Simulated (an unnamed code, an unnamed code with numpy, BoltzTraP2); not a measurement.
## RbBr: polar coupling, polarons and model mobilities

Aim: how strongly do carriers in RbBr couple to the lattice, and what mobility can be expected?

Method: DFT LDA, scalar-relativistic, plane waves, PAW, in the unnamed code.

Most raw output is cut from this account.

The database entry behind the starting cell differs from later determinations by our own check (about 0.5 % short), so it need not match the best structure at ambient conditions.

## (1) Starting point

The structure is cubic, space group Fm-3m (No. 225). Conventional cell: a = 6.854 Å, b = 6.854 Å, c = 6.854 Å, α = 90.00°, β = 90.00°, γ = 90.00°. Nearest to Rb lie 6 Br at 3.43 Å. Nearest to Br lie 6 Rb at 3.43 Å. Farther neighbours and most contacts between anions are not listed.

## (2) Run at the given cell

The cell keeps its given size, so that the results do not carry the functional's error in volume. Symmetry or small forces leave the ions in place.

Input file input.yaml:

```yaml
crystal:
  lattice:
    - [0.0, 3.427, 3.427]
    - [3.427, 0.0, 3.427]
    - [3.427, 3.427, 0.0]
  atoms:
    - { symbol: Rb, position: [0.0, 0.0, 0.0] }
    - { symbol: Br, position: [0.5, 0.5, 0.5] }
kpoints:
  mp_grid: { grid: [6, 6, 6] }
hamiltonian:
  xc: lda
scf:
  occupations: { method: gaussian, width: 0.02 }
output:
  forces: true
  stress: true
  eigenvalues: true
  populations: true
```

Run with:

```
dft run input.yaml --threads 2 --pin off --max-ram 5120MiB --backend cpu --events-out ev --progress --plain --runs-dir out
```

It took 0.66 s on 2 threads of Arm Neoverse V2, shared host; peak memory 0.29 GiB.

Numbers from this step:

```
free energy                         : -5868.1001 eV
pressure                            : -1.230 GPa
energy per atom                     : -2934.0501 eV
volume per atom                     : 40.25 Å³
VBM k                               : 0, 0, 0
CBM k                               : 0, 0, 0
gap on the ground-state mesh        : 3.950 eV
direct gap on the ground-state mesh : 3.950 eV
```

At this level the gap is 3.95 eV on the k-mesh of the self-consistent run, which can miss the band edges.

## (3) Effective masses

Central differences along 13 directions give the curvature at each extremum. Two step lengths are used, which the caption names.

input.yaml, the sections that differ from step 2:

```yaml
scf:
  occupations: { method: gaussian, width: 0.01 }
  n_extra_bands: 8
output:
  eigenvalues: true
  eigenstates:
    kpoints:
      - [0.0, 0.0, 0.0]
      - [0.0, 0.004363392, 0.004363392]
      - [0.004363392, 0.0, 0.004363392]
      - [0.004363392, 0.004363392, 0.0]
      - [0.003085384, 0.003085384, 0.006170768]
      - [-0.003085384, 0.003085384, 0.0]
      - [0.003085384, 0.006170768, 0.003085384]
      - [-0.003085384, 0.0, 0.003085384]
      [... 98 more points cut here ...]
checkpoint:
  read: start.run
  write: ck
  compress: false
  write_wavefunctions: false
  write_every: 100000
# crystal, kpoints, hamiltonian: as in step 2
```

Elapsed: 3.8 s, on 2 threads; peak memory 0.32 GiB.

Numbers from this step:

```
gap                             : 3.950 eV
least direct gap at the extrema : 3.950 eV
```

Principal masses from central differences at 0.008 and 0.03 1/Å; none where several bands meet, where no mass tensor could be fitted or where the gap at the point is too small for a parabola. Band extrema:

```tsv
band	point	k1	k2	k3	valleys in the zone	degeneracy	E - E_VBM (eV)	direct gap there (eV)	m1 (m_e)	m2 (m_e)	m3 (m_e)	DOS mass of one valley (m_e)	conductivity mass (m_e)	non-parabolicity (1/eV)
conduction	Γ	0	0	0	1	1	3.95	3.95	0.352	0.352	0.352	0.352	0.352	-
valence	Γ	0	0	0	1	3	0	3.95	-	-	-	-	-	-
```

The refined gap is 3.950 eV, within a few meV of the value on the ground-state mesh. The valence top is threefold here, which spin–orbit coupling would split.

## (4) Deformation potentials

Levels of different cells share no zero. Differences between bands need none; single edges are taken against the potential at the nuclei and a deep semicore band.

This step: DFT LDA, scalar-relativistic, plane waves, PAW (unnamed code with numpy post-processing).

Numbers from this step:

| Item | Value |
| --- | --- |
| bulk modulus | 11.7 GPa |
| conduction volume potential | -0.303 eV, from the deepest semicore band |
| valence volume potential | 2.078 eV, from the deepest semicore band |
| C11 | 28.8 GPa |
| C12 | 3.1 GPa |
| C44 | 4.6 GPa |
| shear deformation potential b | -0.384 eV (Bir-Pikus, valence band at Γ) |
| shear deformation potential d | -0.928 eV (Bir-Pikus, valence band at Γ) |
| effective acoustic potentials | 0.3, 2.44 eV, electrons and holes, as the scattering model takes them: the volume part, with a shear part where a uniaxial potential or b and d were obtained; below cubic symmetry the r.m.s. over the strain directions that were run, each counted once |
| volume deformation potential of the gap | -2.381 eV, dE_gap/dlnV |
| pressure coefficient of the gap | 203.3 meV/GPa |

Central differences at +-0.005; hydro per unit volume strain; trig: xy = yz = xz; mean over a degenerate set; potential at the nuclei: smooth potential under a Gaussian of 0.2 Å, mean over atoms; neither reference gives absolute potentials. Deformation, by row:

```tsv
strain	band	point	kx (Å⁻¹)	ky (Å⁻¹)	kz (Å⁻¹)	dE/d(strain), from the electrostatic potential at the nuclei (eV)	the same from the deepest semicore band (eV)	lowest branch less the mean (eV)	highest branch less the mean (eV)
hydro	conduction	Γ	0	0	0	-1.351	-0.303	-	-
hydro	valence	Γ	0	0	0	1.031	2.078	0	0
zz	conduction	Γ	0	0	0	-1.351	-0.303	-	-
zz	valence	Γ	0	0	0	1.028	2.077	-0.769	0.384
trig	conduction	Γ	0	0	0	0.002	0	-	-
trig	valence	Γ	0	0	0	0.007	0.004	-3.213	1.607
```

One per cent more volume, by uniform scaling, moves the gap of 3.95 eV by -24 meV.

## (5) Zone-centre phonons and dielectric response

Polar scattering is set by the two dielectric constants and the longitudinal optical modes, which linear response at the zone centre gives.

This step: DFT LDA, scalar-relativistic, plane waves, PAW (unnamed code).

input.yaml, the sections that differ from step 3:

```yaml
scf:
  occupations: { method: fixed }
output:
  eigenvalues: true
phonons:
  method: dfpt
  dielectric: true
  rigid_motions: translations
# crystal, kpoints, hamiltonian: as in step 3
# checkpoint: removed
```

Elapsed: 12 s, on 2 threads; peak memory 0.43 GiB.

This step gave:

```
Γ frequencies : 0, 0, 0, 80.62, 80.62, 80.62 cm⁻¹ (negative: imaginary), no LO-TO term
point group   : m-3m
```

ε∞:

```
2.62 0.00 0.00
0.00 2.62 0.00
0.00 0.00 2.62
```

ε₀ (ions relaxed, fixed cell):

```
5.64 0.00 0.00
0.00 5.64 0.00
0.00 0.00 5.64
```

Born charge (rows field, columns displacement) (e), principal values of the symmetric part by kind of site:

```tsv
atom	atoms with these values	low	middle	high	mean
Rb1	1	1.15	1.15	1.15	1.15
Br2	1	-1.15	-1.15	-1.15	-1.15
```

In full for Br2:

```
-1.15  0.00  0.00
 0.00 -1.15  0.00
 0.00  0.00 -1.15
```

Transverse modes. Infrared lines, with heights relative to the strongest:

```tsv
position (cm⁻¹)	label	IR intensity ((D/A)^2/amu), degenerate modes summed, relative
81	T1u	100
```

No LO-TO term; unit eigenvectors of the mass-weighted matrix. The modes at Γ (shares of kinetic energy by element, %):

```tsv
mode	frequency (cm⁻¹)	symmetry	Rb %	Br %
1	0.0	T1u	52	48
2	0.0	T1u	52	48
3	0.0	T1u	52	48
4	80.6	T1u	48	52
5	80.6	T1u	48	52
6	80.6	T1u	48	52
```

Displacements in mode 6 (80.6 cm⁻¹), the largest set to 1:
```
Rb1  0.00 -0.93  0.62
Br2  0.00  1.00 -0.66
```

The ions raise the dielectric constant from 2.62 to 5.64, as means over the axes. At Γ itself the modes leave out the LO-TO term; with it the longitudinal polar modes lie above their transverse partners.

## (6) Models fed with these numbers

The masses and dielectric data now enter closed formulas: Feynman's polaron for polar coupling.

This step: DFT LDA, scalar-relativistic, plane waves, PAW (unnamed code with numpy post-processing).

Isotropic Froehlich model, one effective LO mode; binding, v, w, mass and radius near 0 K, while the mobility takes v and w at 300 K. Polarons, by row:

```tsv
carrier	Froehlich alpha	alpha hw (meV)	Feynman binding energy (meV)	v	w	model mass v²/w² (band masses)	radius (Å)	Hellwarth mobility at 300 K (cm²/Vs)
electron	3.7	54.3	57.7	3.55	2.37	2.24	33.6	18.8
hole	10.9	159	228	15.1	1.16	170	4.13	0.147
```

Polar modes alone. Electron mobility, Hellwarth polaron against temperature:

```tsv
temperature (K)	electron mobility, Hellwarth polaron (cm²/Vs)
100	37.2
150	26.2
200	22.3
300	18.8
400	17
500	15.8
700	14.1
```

Polar modes alone. The hole mobility, Hellwarth polaron by temperature:

```tsv
temperature (K)	hole mobility, Hellwarth polaron (cm²/Vs)
100	0.39
150	0.164
200	0.134
300	0.147
400	0.173
500	0.196
700	0.225
```

Formulas: α = (e²/4πε₀ħ)(1/ε∞ − 1/ε₀)√(m/2ħω) with the density-of-states mass of one valley; Feynman's variational v and w at temperature (Ōsaka), with Hellwarth's mobility on the conductivity mass; acoustic rate ∝ D² kT g(E)/C; Brooks–Herring impurities; elastic rates added at each energy, and the polar term solved with its in-scattering on Rode's ladder of energies E ± ħω; hydrogenic level 13.6 eV · m/ε₀² on the conductivity mass.

The models took:

| Property | Result |
| --- | --- |
| masses from | DFT LDA, scalar-relativistic, plane waves, PAW  |
| coupling from | DFT LDA, scalar-relativistic, plane waves, PAW  |
| ε∞ | 2.618  |
| ε static | 5.643  |
| LO energy | 14.67 meV, effective (Hellwarth-Biaggio B) |
| longitudinal modulus | 22.3 GPa |
| potential reference | deepest semicore band  |
| electron DOS mass | 0.352 m_e, one valley and band |
| electron conductivity mass | 0.352 m_e |
| electron valleys or bands | 1  |
| hole DOS mass | 3.03 m_e, one valley and band |
| hole conductivity mass | 2.79 m_e |
| hole valleys or bands | 3  |

## (7) Summary of results

```yaml
electron_polaron: α = 3.7, binding 57.7 meV, Hellwarth mobility (polar modes) 18.8 cm²/Vs at 300 K
hole_polaron: α = 10.9, binding 228 meV, Hellwarth mobility (polar modes) 0.147 cm²/Vs at 300 K
```

The electron couples with intermediate strength. The hole couples strongly (α over 6): the continuum model fails near the lattice spacing, and a small polaron is likely. No relaxation-time mobility is given for the electron: its polar coupling is too strong for a scattering picture. No relaxation-time mobility is given for the hole: its polar coupling is too strong for a scattering picture. The continuum model cannot tell whether a carrier traps itself on a few atoms, as holes do in many halides and oxides. The polaron radius of the hole lies under the size of the cell, where the continuum picture fails. These are closed-form models on parabolic, isotropic bands, good for trends. They leave out intervalley, optical deformation and piezoelectric scattering, so where polar coupling is weak the mobilities can be several times too high, for holes up to ten times. Semilocal functionals usually give gaps that are too small, and light masses that are too light along with them. Spin–orbit coupling is left out, which can shift and split bands of the heavier elements. The cell is held at the given size, where this functional leaves a pressure of -1.2 GPa; gaps, masses and elastic constants belong to that cell.

[Launcher and loader lines and one remark on files are left out of these logs.]

[Logs are printed without paths, hosts, clocks, repeated set-up lines and the standing remarks that a program may print on its own settings, such as how far it seeks lower states.]

[Hosts, paths, dates, database ids (printed as entryN), source tags and the programs' standing remarks are cut or masked in the printed files.]
